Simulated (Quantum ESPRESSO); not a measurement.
# Monolayer GeS, strain +3 %: surface electronic structure, part 2 of 6

Aim: the bands that angle-resolved photoemission would see on monolayer GeS, strain +3 %, and the vacuum level.

Quantum ESPRESSO 7.5; DFT, PBEsol, plane waves, ultrasoft GBRV pseudopotentials, scalar-relativistic.

So far: Starting point; Projected DOS and spectra.

### Step 3. Relaxing the atoms

System of this step: GeS. The cell holds 4 atoms: 2 Ge and 2 S. Its edges and angles: a = 3.755 Å, b = 4.428 Å, c = 17.681 Å, α = 90.0°, β = 90.0°, γ = 90.0°. It derives from GeS. How the cell was made: sheets cut from a layered crystal; 1 sheet; biaxial strain (%): 3. Regions: L1, 2 atoms (1 S and 1 Ge); L2, 2 atoms (1 Ge and 1 S). Vacuum lies along c.

Levels and vacuum steps follow bond lengths, so the atoms are relaxed first. A dispersion term is on.

Contents of relax.in:

```
&control
  calculation = 'relax'
  prefix = 'pes'
  outdir = './tmp'
  pseudo_dir = './pp'
  tprnfor = .true.
  nstep = 45
  forc_conv_thr = 0.00117
/
&system
  ibrav = 0
  nat = 4
  ntyp = 2
  ecutwfc = 40.0
  ecutrho = 200.0
  occupations = 'smearing'
  nbnd = 28
  smearing = 'fd'
  degauss = 0.00147
  vdw_corr = 'dft-d3'
  dftd3_version = 4
/
&electrons
  conv_thr = 2.4e-08
  mixing_beta = 0.3
  electron_maxstep = 120
  mixing_mode = 'local-TF'
/
&ions
/
ATOMIC_SPECIES
Ge 72.6300 ge_pbesol_v1.4.uspp.F.UPF
S 32.0600 s_pbesol_v1.4.uspp.F.UPF
CELL_PARAMETERS angstrom
 3.755380000 0.000000000 0.000000000
 0.000000000 4.427970000 0.000000000
 0.000000000 0.000000000 17.681039800
ATOMIC_POSITIONS crystal
Ge 0.750000000 0.627700000 0.575816802
S 0.250000000 0.997700000 0.558981797
S 0.750000000 0.497700000 0.441018203
Ge 0.250000000 0.127700000 0.424183198
K_POINTS automatic
6 6 1 0 0 0
```

Command:

```sh
$ OMP_NUM_THREADS=1 mpirun -n 4 pw.x -nk 4 -in relax.in > relax.out
```

The program printed:

```text
[banner, memory and clock lines left out]
Program PWSCF v.7.5 starts

          URL

     Message from routine setup:
     using ibrav=0 with symmetry is DISCOURAGED, use correct ibrav instead

     G-vector sticks info

     bravais-lattice index     =            0
     lattice parameter (alat)  =       7.0966  a.u.
     unit-cell volume          =    1984.0973 (a.u.)^3
     number of atoms/cell      =            4
     number of atomic types    =            2
     number of electrons       =        40.00
     number of Kohn-Sham states=           28
     kinetic-energy cutoff     =      40.0000  Ry
     charge density cutoff     =     200.0000  Ry
     scf convergence threshold =      2.4E-08
     mixing beta               =       0.3000
     number of iterations used =            8  local-TF  mixing
     energy convergence thresh.=      1.0E-04
     force convergence thresh. =      1.2E-03
     Exchange-correlation= SLA  PW   PSX  PSC
                           (   1   4  10   8   0   0   0)
     nstep                     =           45

     celldm(1)=   7.096640  celldm(2)=   0.000000  celldm(3)=   0.000000
     celldm(4)=   0.000000  celldm(5)=   0.000000  celldm(6)=   0.000000

     crystal axes: (cart. coord. in units of alat)
               a(1) = (   1.000000   0.000000   0.000000 )
               a(2) = (   0.000000   1.179100   0.000000 )
               a(3) = (   0.000000   0.000000   4.708189 )

     reciprocal axes: (cart. coord. in units 2 pi/alat)
               b(1) = (  1.000000  0.000000  0.000000 )
               b(2) = (  0.000000  0.848104  0.000000 )
               b(3) = (  0.000000  0.000000  0.212396 )

     PseudoPot. # 1 for Ge read from file:
     ./pp/ge_pbesol_v1.4.uspp.F.UPF
     Pseudo is Ultrasoft + core correction, Zval = 14.0
     Generated by new atomic code, or converted to UPF format
     Using radial grid of  873 points,  6 beta functions with:
                l(1) =   0
                l(2) =   0
                l(3) =   1
                l(4) =   1
                l(5) =   2
                l(6) =   2
     Q(r) pseudized with  8 coefficients,  rinner =    1.400   1.400   1.400
                                                       1.400   1.400

     PseudoPot. # 2 for S  read from file:
     ./pp/s_pbesol_v1.4.uspp.F.UPF
     Pseudo is Ultrasoft + core correction, Zval =  6.0
     Generated by new atomic code, or converted to UPF format
     Using radial grid of  907 points,  6 beta functions with:
                l(1) =   0
                l(2) =   0
                l(3) =   1
                l(4) =   1
                l(5) =   2
                l(6) =   2
     Q(r) pseudized with  8 coefficients,  rinner =    1.300   1.300   1.300
                                                       1.300   1.300

     atomic species   valence    mass     pseudopotential
     Ge               14.00    72.63000     Ge( 1.00)
     S                 6.00    32.06000     S ( 1.00)

      4 Sym. Ops. (no inversion) found ( 3 have fractional translation)

   Cartesian axes

     site n.     atom                  positions (alat units)
         1        Ge     tau(   1) = (   0.7500000   0.7401213   2.7110545  )
         2        S      tau(   2) = (   0.2500000   1.1763885   2.6317921  )
         3        S      tau(   3) = (   0.7500000   0.5868383   2.0763972  )
         4        Ge     tau(   4) = (   0.2500000   0.1505711   1.9971348  )

     DFT-D3 Dispersion Correction (3-body terms):
       Reference C6 values for interpolation:

         atom   Coordination number   C6
         S          0.000           268.01
         S          0.995           261.99
         S          1.990           251.62
         Ge         0.000           727.09
         Ge         0.943           633.70
         Ge         1.945           573.31
         Ge         2.919           459.90
         Ge         3.897           360.58

       Values used:

         atom   Coordination number  R0_AB[au]  C6      C8
         Ge         2.923            3.649    459.81  42350.15
         S          2.917            3.128    251.62  12327.26
         S          2.917            3.128    251.62  12327.26
         Ge         2.923            3.649    459.81  42350.15

         Molecular C6 ( Ry / a.u.^6 ) =      5546.73

     number of k points=    16  Fermi-Dirac smearing, width (Ry)=  0.0015
                       cart. coord. in units 2pi/alat
        k(    1) = (   0.0000000   0.0000000   0.0000000), wk =   0.0555556
        k(    2) = (   0.0000000   0.1413507   0.0000000), wk =   0.1111111
        k(    3) = (   0.0000000   0.2827014   0.0000000), wk =   0.1111111
        k(    4) = (   0.0000000  -0.4240521   0.0000000), wk =   0.0555556
        k(    5) = (   0.1666667   0.0000000   0.0000000), wk =   0.1111111
        k(    6) = (   0.1666667   0.1413507   0.0000000), wk =   0.2222222
        k(    7) = (   0.1666667   0.2827014   0.0000000), wk =   0.2222222
        k(    8) = (   0.1666667  -0.4240521   0.0000000), wk =   0.1111111
        k(    9) = (   0.3333333   0.0000000   0.0000000), wk =   0.1111111
        k(   10) = (   0.3333333   0.1413507   0.0000000), wk =   0.2222222
        k(   11) = (   0.3333333   0.2827014   0.0000000), wk =   0.2222222
        k(   12) = (   0.3333333  -0.4240521   0.0000000), wk =   0.1111111
        k(   13) = (  -0.5000000   0.0000000   0.0000000), wk =   0.0555556
        k(   14) = (  -0.5000000   0.1413507   0.0000000), wk =   0.1111111
        k(   15) = (  -0.5000000   0.2827014   0.0000000), wk =   0.1111111
        k(   16) = (  -0.5000000  -0.4240521   0.0000000), wk =   0.0555556

     Dense  grid:    94701 G-vectors     FFT dimensions: (  32,  40, 160)

     Smooth grid:    67803 G-vectors     FFT dimensions: (  30,  36, 135)

     Initial potential from superposition of free atoms

     starting charge      39.9983, renormalised to      40.0000

     negative rho (up, down):  2.445E-04 0.000E+00
     Starting wfcs are   26 randomized atomic wfcs +    2 random wfcs

     per-process dynamical memory:    77.3 Mb

     Self-consistent Calculation

     iteration #  1     ecut=    40.00 Ry     beta= 0.30
     Davidson diagonalization with overlap
     ethr =  1.00E-02,  avg # of iterations =  6.2

     Threshold (ethr) on eigenvalues was too large:
     Diagonalizing with lowered threshold

     Davidson diagonalization with overlap
     ethr =  3.62E-04,  avg # of iterations =  2.7

     negative rho (up, down):  7.481E-07 0.000E+00

     total energy              =    -474.51930391 Ry
     estimated scf accuracy    <       0.14252621 Ry

[...]
energy             old  =    -474.5059628460 Ry
     energy             new  =    -474.5060165845 Ry

     CASE: energy            _new < energy            _old

     new trust radius        =       0.0113338500 bohr
     new conv_thr            =       0.0000000002 Ry

ATOMIC_POSITIONS (crystal)
Ge               0.7500000000        0.6312714244        0.5714321952
S                0.2500000000        0.9941285756        0.5585484192
S                0.7500000000        0.4941285756        0.4414515808
Ge               0.2500000000        0.1312714244        0.4285678048

     XML data file
     NEW-OLD atomic charge density approx. for the potential

[...]
per-process dynamical memory:    86.7 Mb

     Self-consistent Calculation

[...]
Threshold (ethr) on eigenvalues was too large:
     Diagonalizing with lowered threshold

[...]
End of self-consistent calculation

[...]
k = 0.0000-0.4241 0.0000 (  8500 PWs)   bands (ev):

[...]
k = 0.1667-0.4241 0.0000 (  8450 PWs)   bands (ev):

[...]
k = 0.3333-0.4241 0.0000 (  8466 PWs)   bands (ev):

[...]
k =-0.5000 0.0000 0.0000 (  8522 PWs)   bands (ev):

[...]
k =-0.5000 0.1414 0.0000 (  8532 PWs)   bands (ev):

[...]
k =-0.5000 0.2827 0.0000 (  8478 PWs)   bands (ev):

[...]
k =-0.5000-0.4241 0.0000 (  8432 PWs)   bands (ev):

[...]
the Fermi energy is    -0.3113 ev

!    total energy              =    -474.50608730 Ry
[...]
smearing contrib. (-TS)   =      -0.00000000 Ry
     internal energy E=F+TS    =    -474.50608730 Ry

     The total energy is F=E-TS. E is the sum of the following terms:
     one-electron contribution =   -1343.89871602 Ry
     hartree contribution      =     690.65259944 Ry
     xc contribution           =    -131.71124959 Ry
     ewald contribution        =     310.49738636 Ry
     DFT-D3 Dispersion         =      -0.04610749 Ry

     convergence has been achieved in   9 iterations

[...]
Forces acting on atoms (cartesian axes, Ry/au):

     atom    1 type  1   force =     0.00000000   -0.00089807   -0.00095631
     atom    2 type  2   force =     0.00000000    0.00089807    0.00181529
     atom    3 type  2   force =     0.00000000    0.00089807   -0.00181529
     atom    4 type  1   force =     0.00000000   -0.00089807    0.00095631

     Total force =     0.003413     Total SCF correction =     0.000023
     Energy error            =      7.1E-05 Ry
     Gradient error          =      1.8E-03 Ry/Bohr

     number of scf cycles    =  10
     number of bfgs steps    =   9

     energy             old  =    -474.5060165845 Ry
     energy             new  =    -474.5060872957 Ry

     CASE: energy            _new < energy            _old

     new trust radius        =       0.0170007750 bohr
     new conv_thr            =       0.0000000002 Ry

ATOMIC_POSITIONS (crystal)
Ge               0.7500000000        0.6308262196        0.5710436732
S                0.2500000000        0.9945737804        0.5590448707
S                0.7500000000        0.4945737804        0.4409551293
Ge               0.2500000000        0.1308262196        0.4289563268

     XML data file
     NEW-OLD atomic charge density approx. for the potential

[...]
per-process dynamical memory:    86.7 Mb

     Self-consistent Calculation

[...]
Threshold (ethr) on eigenvalues was too large:
     Diagonalizing with lowered threshold

[...]
total energy              =    -474.50617296 Ry
     estimated scf accuracy    <       0.00001574 Ry

     iteration #  2     ecut=    40.00 Ry     beta= 0.30
     Davidson diagonalization with overlap
     ethr =  3.94E-08,  avg # of iterations =  1.0

     negative rho (up, down):  1.043E-04 0.000E+00

     total energy              =    -474.50617051 Ry
     estimated scf accuracy    <       0.00000933 Ry

     iteration #  3     ecut=    40.00 Ry     beta= 0.30
     Davidson diagonalization with overlap
     ethr =  2.33E-08,  avg # of iterations =  1.9

     negative rho (up, down):  9.435E-05 0.000E+00

     total energy              =    -474.50617114 Ry
     estimated scf accuracy    <       0.00000017 Ry

     iteration #  4     ecut=    40.00 Ry     beta= 0.30
     Davidson diagonalization with overlap
     ethr =  4.30E-10,  avg # of iterations =  3.1

     negative rho (up, down):  8.372E-05 0.000E+00

     total energy              =    -474.50617114 Ry
     estimated scf accuracy    <       0.00000008 Ry

     iteration #  5     ecut=    40.00 Ry     beta= 0.30
     Davidson diagonalization with overlap
     ethr =  1.92E-10,  avg # of iterations =  1.9

     negative rho (up, down):  8.053E-05 0.000E+00

     total energy              =    -474.50617113 Ry
     estimated scf accuracy    <       0.00000002 Ry

     iteration #  6     ecut=    40.00 Ry     beta= 0.30
     Davidson diagonalization with overlap
     ethr =  3.97E-11,  avg # of iterations =  2.0

     negative rho (up, down):  7.530E-05 0.000E+00

     total energy              =    -474.50617113 Ry
     estimated scf accuracy    <          8.1E-09 Ry

     iteration #  7     ecut=    40.00 Ry     beta= 0.30
     Davidson diagonalization with overlap
     ethr =  2.02E-11,  avg # of iterations =  2.0

     negative rho (up, down):  7.155E-05 0.000E+00

     total energy              =    -474.50617113 Ry
     estimated scf accuracy    <          2.1E-09 Ry

     iteration #  8     ecut=    40.00 Ry     beta= 0.30
     Davidson diagonalization with overlap
     ethr =  5.32E-12,  avg # of iterations =  2.0

     negative rho (up, down):  6.735E-05 0.000E+00

     total energy              =    -474.50617113 Ry
     estimated scf accuracy    <          7.7E-10 Ry

     iteration #  9     ecut=    40.00 Ry     beta= 0.30
     Davidson diagonalization with overlap
     ethr =  1.94E-12,  avg # of iterations =  2.0

     negative rho (up, down):  6.539E-05 0.000E+00

     End of self-consistent calculation

          k = 0.0000 0.0000 0.0000 (  8477 PWs)   bands (ev):

[...]
k = 0.0000 0.1414 0.0000 (  8473 PWs)   bands (ev):

[...]
3.0443   3.7638   3.7966   3.8478

          k = 0.0000 0.2827 0.0000 (  8459 PWs)   bands (ev):

[...]
2.6832   3.1497   3.9022   4.4018

          k = 0.0000-0.4241 0.0000 (  8500 PWs)   bands (ev):

[...]
2.2567   2.2567   4.7524   4.7524

          k = 0.1667 0.0000 0.0000 (  8476 PWs)   bands (ev):

[...]
3.1423   3.5724   3.8580   3.9699

          k = 0.1667 0.1414 0.0000 (  8459 PWs)   bands (ev):

[...]
3.0889   3.2555   3.9583   4.0191

          k = 0.1667 0.2827 0.0000 (  8472 PWs)   bands (ev):

[...]
-4.3440  -3.5552  -2.3675  -2.2854   0.9273   1.3560   1.4533   2.0062
     3.0735   3.1354   4.1722   4.4850

          k = 0.1667-0.4241 0.0000 (  8450 PWs)   bands (ev):

   -25.8209 -25.8209 -25.8148 -25.8148 -25.7850 -25.7850 -25.7697 -25.7697
   -25.7586 -25.7586 -14.5699 -14.5699  -9.1261  -9.1261  -5.1695  -5.1695
    -4.0365  -4.0365  -2.2336  -2.2336   0.9725   0.9725   2.1778   2.1778
     2.7927   2.7927   4.9253   4.9253

          k = 0.3333 0.0000 0.0000 (  8494 PWs)   bands (ev):

   -25.8237 -25.8233 -25.8112 -25.8091 -25.7879 -25.7831 -25.7729 -25.7705
   -25.7586 -25.7557 -14.9268 -13.7744  -9.8873  -8.4153  -5.2639  -5.1991
    -4.2867  -3.6948  -2.5924  -2.3718   0.1186   1.0762   1.2384   1.5204
     2.4498   3.3908   4.2519   4.6336

          k = 0.3333 0.1414 0.0000 (  8500 PWs)   bands (ev):

   -25.8239 -25.8236 -25.8111 -25.8092 -25.7875 -25.7833 -25.7726 -25.7705
   -25.7583 -25.7559 -14.8285
```

Wall time 3.5 min (4 MPI ranks of Arm Neoverse V2, shared host); 14 min of CPU time.

The steps of the relaxation:

```csv
step,energy less that of the first step (eV),largest force (eV/Å)
1,0.0000,0.6316
2,-0.0189,0.5231
3,-0.0350,0.3985
4,-0.0500,0.2035
5,-0.0544,0.0867
6,-0.0548,0.0826
7,-0.0551,0.0783
8,-0.0556,0.0722
9,-0.0564,0.0639
10,-0.0573,0.0521
11,-0.0585,0.0365
```

The atoms that moved most (Å):

```csv
atom,dx,dy,dz,length
Ge4,0.000,0.014,0.084,0.086
Ge1,0.000,0.014,-0.084,0.086
S2,0.000,-0.014,0.001,0.014
S3,0.000,-0.014,-0.001,0.014
```

Numbers from this step:

```yaml
free_energy: -6455.9853 eV
fermi_energy: -0.3614 eV
gap_on_the_k_mesh: 1.834 eV
```

The relaxation ends 15 meV an atom lower, with a largest force of 0.037 eV/Å.

(Continued in part 3 of 6.)

[Logs are printed without paths, hosts, clocks, repeated set-up lines and the standing remarks that a program may print on its own settings, such as how far it seeks lower states.]

[Hosts, paths, dates, database ids (printed as entryN), source tags and the programs' standing remarks are cut or masked in the printed files.]

[Maps of the electrostatic potential energy from the unnamed code leave out the sawtooth potential of an applied field or a dipole correction, so their vacuum need not be flat; work functions include it.]
